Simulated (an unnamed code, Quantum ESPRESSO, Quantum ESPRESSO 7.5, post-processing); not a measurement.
## W(110), 5 layers against a metal electrode

How does the Fermi level of W(110), 5 layers move as charge is added against a counter-electrode?

Method: plane-wave DFT, PBE, GBRV ultrasoft pseudopotentials (geometry by the unnamed code with PAW datasets; geometry under PBE), in Quantum ESPRESSO 7.5.

**Measured values to reproduce.**

“Anisotropic work function of elemental crystals” (2019, arxiv:1902.07811) quotes from earlier work for W (clean (110) face): work function (clean (110) face) 5.25 eV.

This is a report of a sequence of runs, with most program output left out.

**1. The starting structure**

The cell holds 5 atoms: 5 W. Its edges and angles: a = 2.737 Å, b = 2.737 Å, c = 23.938 Å, α = 90.0°, β = 90.0°, γ = 70.5°. It derives from W. Vacuum lies along c.

**2. Geometry from the unnamed code**

A relaxation in the unnamed code fixes the structure of this slab for the runs on it.

input.yaml

```yaml
crystal:
  lattice:
    - [2.2344574285, -1.58, 0.0]
    - [2.2344574285, 1.58, 0.0]
    - [0.0, 0.0, 23.9378297142]
  atoms:
    - { symbol: W, position: [0.0, 0.0, 0.3133116114] }
    - { symbol: W, position: [0.5, 0.5, 0.4066558057] }
    - { symbol: W, position: [0.0, 0.0, 0.5] }
    - { symbol: W, position: [0.5, 0.5, 0.5933441943] }
    - { symbol: W, position: [0.0, 0.0, 0.6866883886] }
kpoints:
  mp_grid: { grid: [10, 10, 1] }
hamiltonian:
  xc: pbe
scf:
  occupations: { method: fermi_dirac, width: 0.1 }
  convergence: { dr2_threshold: 1.0e-08 }
efield:
  axis: 3
  dipole_correction: true
  ramp_position: 0.97
  ramp_width: 0.04
relax:
  f_tol: 0.01
  constraints: [{ sites: [0, 1, 2] }]
output:
  write_potential: true
  write_density: true
  volumetric_format: npy
```

Run with:

```sh
$ dft run input.yaml --threads 4 --pin off --max-ram 8192MiB --backend cpu --events-out ev --progress --plain --runs-dir out
```

Run time: 34 s. Hardware: 4 threads of Arm Neoverse V1, shared host; peak memory 0.56 GiB.

Relaxation path:

| step | energy less that of the first step (eV) | largest force component (eV/Å) |
| --- | --- | --- |
| 1 | 0.0000 | 0.6855 |
| 2 | 0.0433 | 1.3540 |
| 3 | -0.0140 | 0.0886 |
| 4 | -0.0144 | 0.0049 |

Relaxation step 2 was tried and not accepted.

Forces are held to the 4 operations that the run works with; a distortion that breaks them can't arise in this run.

The atoms that moved most (Å):

| atom | dx | dy | dz | length |
| --- | --- | --- | --- | --- |
| W4 | 0.000 | 0.000 | 0.040 | 0.040 |

The relaxed structure:

```xyz
5
Lattice="2.2345 -1.5800 0.0000 2.2345 1.5800 0.0000 0.0000 0.0000 23.9378" Properties=species:S:1:pos:R:3
W     0.0000    0.0000    7.5000
W     2.2345    0.0000    9.7345
W     0.0000    0.0000   11.9689
W     2.2345    0.0000   14.2435
W     0.0000    0.0000   16.4335
```

The relaxation lowers the energy by 3 meV an atom. Held were the atoms numbered 1, 2 and 3; the forces quoted are those on the free ones.

Read from the output:

| Quantity | Value |
| --- | --- |
| free energy | -51921.2396 eV |
| energy at zero smearing | -51921.1714 eV |
| smearing term TS | 0.1363 eV |
| Fermi energy | 8.122 eV |
| symmetry operations | 4 |
| work function of the upper face | 4.841 eV |
| work function of the lower face | 4.899 eV |
| dipole along the normal | 0.002279 e·Å |

**3. Ground state: charge -0.0212 e**

ESM with bc3 puts vacuum below and a metal electrode at the cell's upper end, z = c/2, which holds the counter charge and sets the zero of potential. tot_charge counts missing electrons, so a negative value adds electrons. The energies and forces that the log prints for charged cells are not used here.

Level of this step: plane-wave DFT, PBE, GBRV ultrasoft pseudopotentials (Quantum ESPRESSO 7.5).

q0.in

```
&control
  prefix = 'q0'
  outdir = './out'
  pseudo_dir = './pseudo'
  calculation = 'scf'
  tprnfor = .true.
/
&system
  ibrav = 0
  nat = 5
  ntyp = 1
  ecutwfc = 40
  ecutrho = 200
  occupations = 'smearing'
  smearing = 'mv'
  degauss = 0.02
  assume_isolated = 'esm'
  esm_bc = 'bc3'
  tot_charge = -0.0212
/
&electrons
  conv_thr = 1e-08
  mixing_beta = 0.4
  electron_maxstep = 120
  mixing_mode = 'local-TF'
/
ATOMIC_SPECIES
  W   183.8400  w_pbe_v1.2.uspp.F.UPF
CELL_PARAMETERS angstrom
  2.23445742850000 -1.58000000000000 0.00000000000000
  2.23445742850000 1.58000000000000 0.00000000000000
  0.00000000000000 0.00000000000000 23.93782971420000
ATOMIC_POSITIONS crystal
  W   0.000000000000 0.000000000000 -0.165711356364
  W   0.500000000000 0.500000000000 -0.072367162064
  W   0.000000000000 0.000000000000 0.020977032236
  W   0.500000000000 0.500000000000 0.115999558582
  W   0.000000000000 0.000000000000 0.207486237877
K_POINTS automatic
  10 10 1 0 0 0
```

Run with:

```sh
$ OMP_NUM_THREADS=1 mpirun -n 4 pw.x -nk 4 -in q0.in > q0.out
```

Read from the output:

* Fermi energy: -2.160 eV
* vacuum line at the lower end of the cell, over the Fermi level: 4.901 eV
* slope of the potential above: -0.5400 eV/Å
* vacuum line at the upper end of the cell, over the Fermi level: 2.162 eV

The potential energy, planar mean oscillates, so the rows of the table below give means over windows of 2.27 Å about each position, cut where the curve ends. Its maxima inside the range that stand out by 2 % of the span (Å: eV): -2.9: -2.83, -0.7: -3.09, 1.7: -2.63, 3.9: -3.26, 7.4: 4.36. Its minima: -4.0: -15.3, -1.8: -15.9, 0.6: -15.8, 2.8: -15.9, 5.0: -15.3.

Electrostatic potential energy of an electron; zero at the Fermi level. Potential energy, planar mean against z; means over each step:

| z (Å) | potential energy, planar mean (eV) |
| --- | --- |
| -10.84 | 4.90 |
| -8.57 | 4.90 |
| -6.30 | 4.14 |
| -4.03 | -8.96 |
| -1.76 | -9.72 |
| 0.51 | -9.66 |
| 2.78 | -9.73 |
| 5.05 | -8.94 |
| 7.32 | 3.85 |
| 9.59 | 3.44 |

The run needed 33 iterations to bring the estimated error under 1e-08 Ry.

Inside the slab this potential holds the local part of the pseudopotentials, which can be repulsive at the nuclei; only its value in the vacuum has a meaning of its own.

Gauss's law asks for a slope of 180.95 q/A = -0.543 eV/Å in the gap; the run gives -0.540.

**4. SCF with pw.x: charge -0.0106 e**

The charge is stepped; where the run before has converged, its density is the start.

q1.in, as its differences from the input of step 3:

```diff
@@ -1,3 +1,3 @@
 &control
-  prefix = 'q0'
+  prefix = 'q1'
   outdir = './out'
@@ -18,3 +18,3 @@
   esm_bc = 'bc3'
-  tot_charge = -0.0212
+  tot_charge = -0.0106
 /
@@ -25,2 +25,3 @@
   mixing_mode = 'local-TF'
+  startingpot = 'file'
 /
```

Run with:

```sh
$ cp -r out/q0.save out/q1.save
$ OMP_NUM_THREADS=1 mpirun -n 4 pw.x -nk 4 -in q1.in > q1.out
```

Read from the output:

```
Fermi energy                                                   : -3.486 eV
vacuum line at the lower end of the cell, over the Fermi level : 4.903 eV
slope of the potential above                                   : -0.2700 eV/Å
vacuum line at the upper end of the cell, over the Fermi level : 3.487 eV
```

The electrode's potential over the Fermi level goes from 2.162 to 3.487 eV, the far face's from 4.901 to 4.903 eV.

**5. SCF with pw.x**

q2.in, as its differences from the input of step 4:

```diff
@@ -1,3 +1,3 @@
 &control
-  prefix = 'q1'
+  prefix = 'q2'
   outdir = './out'
@@ -18,3 +18,3 @@
   esm_bc = 'bc3'
-  tot_charge = -0.0106
+  tot_charge = 0.0
 /
```

Run with:

```sh
$ cp -r out/q1.save out/q2.save
$ OMP_NUM_THREADS=1 mpirun -n 4 pw.x -nk 4 -in q2.in > q2.out
```

Numbers from this step:

```
Fermi energy                                                   : -4.837 eV
vacuum line at the lower end of the cell, over the Fermi level : 4.897 eV
slope of the potential above                                   : 6.47e-5 eV/Å
vacuum line at the upper end of the cell, over the Fermi level : 4.837 eV
```

The run needed 30 iterations to bring the estimated error under 1e-08 Ry.

The electrode's potential over the Fermi level goes from 3.487 to 4.837 eV, the far face's from 4.903 to 4.897 eV.

**6. Self-consistent run: charge 0.0106 e**

q3.in, as its differences from the input of step 5:

```diff
@@ -1,3 +1,3 @@
 &control
-  prefix = 'q2'
+  prefix = 'q3'
   outdir = './out'
@@ -18,3 +18,3 @@
   esm_bc = 'bc3'
-  tot_charge = 0.0
+  tot_charge = 0.0106
 /
```

Run with:

```sh
$ cp -r out/q2.save out/q3.save
$ OMP_NUM_THREADS=1 mpirun -n 4 pw.x -nk 4 -in q3.in > q3.out
```

Numbers from this step:

- Fermi energy: -6.205 eV
- vacuum line at the lower end of the cell, over the Fermi level: 4.895 eV
- slope of the potential above: 0.2701 eV/Å
- vacuum line at the upper end of the cell, over the Fermi level: 6.204 eV

The electrode's potential over the Fermi level goes from 4.837 to 6.204 eV, the far face's from 4.897 to 4.895 eV.

**7. SCF with pw.x: charge 0.0212 e**

q4.in, as its differences from the input of step 6:

```diff
@@ -1,3 +1,3 @@
 &control
-  prefix = 'q3'
+  prefix = 'q4'
   outdir = './out'
@@ -18,3 +18,3 @@
   esm_bc = 'bc3'
-  tot_charge = 0.0106
+  tot_charge = 0.0212
 /
```

Run with:

```sh
$ cp -r out/q3.save out/q4.save
$ OMP_NUM_THREADS=1 mpirun -n 4 pw.x -nk 4 -in q4.in > q4.out
```

This step gave:

* Fermi energy: -7.588 eV
* vacuum line at the lower end of the cell, over the Fermi level: 4.896 eV
* slope of the potential above: 0.5402 eV/Å
* vacuum line at the upper end of the cell, over the Fermi level: 7.586 eV

The electrode's potential over the Fermi level goes from 6.204 to 7.586 eV, the far face's from 4.895 to 4.896 eV.

**8. Ground state: charge 0.0424 e**

q5.in, as its differences from the input of step 7:

```diff
@@ -1,3 +1,3 @@
 &control
-  prefix = 'q4'
+  prefix = 'q5'
   outdir = './out'
@@ -18,3 +18,3 @@
   esm_bc = 'bc3'
-  tot_charge = 0.0212
+  tot_charge = 0.0424
 /
```

Run with:

```sh
$ cp -r out/q4.save out/q5.save
$ OMP_NUM_THREADS=1 mpirun -n 4 pw.x -nk 4 -in q5.in > q5.out
```

Numbers from this step:

```
Fermi energy                                                   : -10.39 eV
vacuum line at the lower end of the cell, over the Fermi level : 4.893 eV
slope of the potential above                                   : 1.080 eV/Å
vacuum line at the upper end of the cell, over the Fermi level : 10.39 eV
```

The electrode's potential over the Fermi level goes from 7.586 to 10.388 eV, the far face's from 4.896 to 4.893 eV.

Gauss's law asks for a slope of 180.95 q/A = 1.087 eV/Å in the gap; the run gives 1.080.

Each curve counts from the Fermi level of its own run.

The potential energy (potential at -0.0212 e) oscillates, so the rows of the table below give means over windows of 2.27 Å about each position, cut where the curve ends. Its maxima inside the range that stand out by 2 % of the span (Å: eV): -2.9: -2.83, -0.7: -3.09, 1.7: -2.63, 3.9: -3.26, 7.4: 4.36. Its minima: -4.0: -15.3, -1.8: -15.9, 0.6: -15.8, 2.8: -15.9, 5.0: -15.3.

The runs together. The potential energy by z; means over each step:

| z (Å) | potential at -0.0212 e (eV) | potential at -0.0106 e (eV) | potential at 0 e (eV) | potential at 0.0106 e (eV) | potential at 0.0212 e (eV) | potential at 0.0424 e (eV) |
| --- | --- | --- | --- | --- | --- | --- |
| -10.84 | 4.90 | 4.90 | 4.90 | 4.90 | 4.90 | 4.89 |
| -8.57 | 4.90 | 4.90 | 4.89 | 4.89 | 4.89 | 4.89 |
| -6.30 | 4.14 | 4.15 | 4.14 | 4.14 | 4.14 | 4.14 |
| -4.03 | -8.96 | -8.95 | -8.96 | -8.96 | -8.95 | -8.95 |
| -1.76 | -9.72 | -9.72 | -9.72 | -9.72 | -9.72 | -9.72 |
| 0.51 | -9.66 | -9.66 | -9.67 | -9.67 | -9.67 | -9.67 |
| 2.78 | -9.73 | -9.73 | -9.73 | -9.73 | -9.73 | -9.74 |
| 5.05 | -8.94 | -8.95 | -8.95 | -8.95 | -8.96 | -8.97 |
| 7.32 | 3.85 | 3.99 | 4.14 | 4.30 | 4.47 | 4.83 |
| 9.59 | 3.44 | 4.13 | 4.83 | 5.56 | 6.30 | 7.81 |

**9. Potential against charge, and the capacitance**

This step gave:

```
mean capacitance (straight-line fit) : 1.753 μF/cm²
effective gap ε₀/C                   : 5.050 Å
```

The electrode's potential less the Fermi level by charge of the slab:

| charge of the slab (1e13 e/cm²) | electrode's potential less the Fermi level (eV) |
| --- | --- |
| -3.00 | 2.16 |
| -1.50 | 3.49 |
| 0.00 | 4.84 |
| 1.50 | 6.20 |
| 3.00 | 7.59 |
| 6.00 | 10.4 |

The differential capacitance by charge of the slab:

| charge of the slab (1e13 e/cm²) | differential capacitance (μF/cm²) |
| --- | --- |
| -2.25 | 1.82 |
| -0.75 | 1.78 |
| 0.75 | 1.76 |
| 2.25 | 1.74 |
| 4.50 | 1.72 |

**10. Self-consistent run: constant Fermi level -4.5 eV**

GC-SCF turns the question round: the Fermi level is set (gcscf_mu, against the electrode) and the charge is found.

mu0.in, as its differences from the input of step 8:

```diff
@@ -1,3 +1,3 @@
 &control
-  prefix = 'q5'
+  prefix = 'mu0'
   outdir = './out'
@@ -18,10 +18,14 @@
   esm_bc = 'bc3'
-  tot_charge = 0.0424
+  lgcscf = .true.
+  gcscf_mu = -4.5
+  gcscf_conv_thr = 0.001
 /
 &electrons
-  conv_thr = 1e-08
-  mixing_beta = 0.4
-  electron_maxstep = 120
-  mixing_mode = 'local-TF'
-  startingpot = 'file'
+  conv_thr = 1e-09
+  mixing_beta = 0.2
+  electron_maxstep = 160
+  mixing_mode = 'TF'
+  diagonalization = 'rmm-davidson'
+  diago_rmm_conv = .false.
+  diago_full_acc = .true.
 /
```

Run with:

```sh
$ OMP_NUM_THREADS=1 mpirun -n 4 pw.x -nk 4 -in mu0.in > mu0.out
```

Read from the output:

| Quantity | Value |
| --- | --- |
| Fermi energy | -4.500 eV |
| charge found by GC-SCF | -0.002626 e |
| vacuum line at the lower end of the cell, over the Fermi level | 4.892 eV |
| slope of the potential above | -0.06685 eV/Å |
| vacuum line at the upper end of the cell, over the Fermi level | 4.500 eV |

The potential energy, planar mean oscillates, so the rows of the table below give means over windows of 2.22 Å about each position, cut where the curve ends. Its maxima inside the range that stand out by 2 % of the span (Å: eV): -2.9: -2.83, -0.7: -3.10, 1.7: -2.64, 3.9: -3.26. Its minima: -4.0: -15.3, -1.8: -15.9, 0.6: -15.8, 2.8: -15.9, 5.0: -15.3.

Electrostatic potential energy of an electron; zero at the Fermi level. Table of potential energy, planar mean by z; means over each step:

| z (Å) | potential energy, planar mean (eV) |
| --- | --- |
| -10.86 | 4.89 |
| -8.64 | 4.89 |
| -6.42 | 4.36 |
| -4.20 | -8.75 |
| -1.98 | -9.84 |
| 0.24 | -9.84 |
| 2.46 | -9.75 |
| 4.68 | -9.57 |
| 6.90 | 2.98 |
| 9.12 | 4.68 |
| 11.34 | 4.56 |

Gauss's law asks for a slope of 180.95 q/A = -0.067 eV/Å in the gap; the run gives -0.067.

**11. Ground state: constant Fermi level -4.0 eV**

mu1.in, as its differences from the input of step 10:

```diff
@@ -1,3 +1,3 @@
 &control
-  prefix = 'mu0'
+  prefix = 'mu1'
   outdir = './out'
@@ -19,3 +19,3 @@
   lgcscf = .true.
-  gcscf_mu = -4.5
+  gcscf_mu = -4.0
   gcscf_conv_thr = 0.001
```

Run with:

```sh
$ OMP_NUM_THREADS=1 mpirun -n 4 pw.x -nk 4 -in mu1.in > mu1.out
```

Read from the output:

```
Fermi energy                                                   : -4.000 eV
charge found by GC-SCF                                         : -0.006540 e
vacuum line at the lower end of the cell, over the Fermi level : 4.904 eV
slope of the potential above                                   : -0.1666 eV/Å
vacuum line at the upper end of the cell, over the Fermi level : 4.000 eV
```

Gauss's law asks for a slope of 180.95 q/A = -0.168 eV/Å in the gap; the run gives -0.167.

[end of part 1 of 2]

[Logs are printed without paths, hosts, clocks, repeated set-up lines and the standing remarks that a program may print on its own settings, such as how far it seeks lower states.]

[Hosts, paths, dates, database ids (printed as entryN), source tags and the programs' standing remarks are cut or masked in the printed files.]

[Maps of the electrostatic potential energy from the unnamed code leave out the sawtooth potential of an applied field or a dipole correction, so their vacuum need not be flat; planar profiles and work functions include it.]
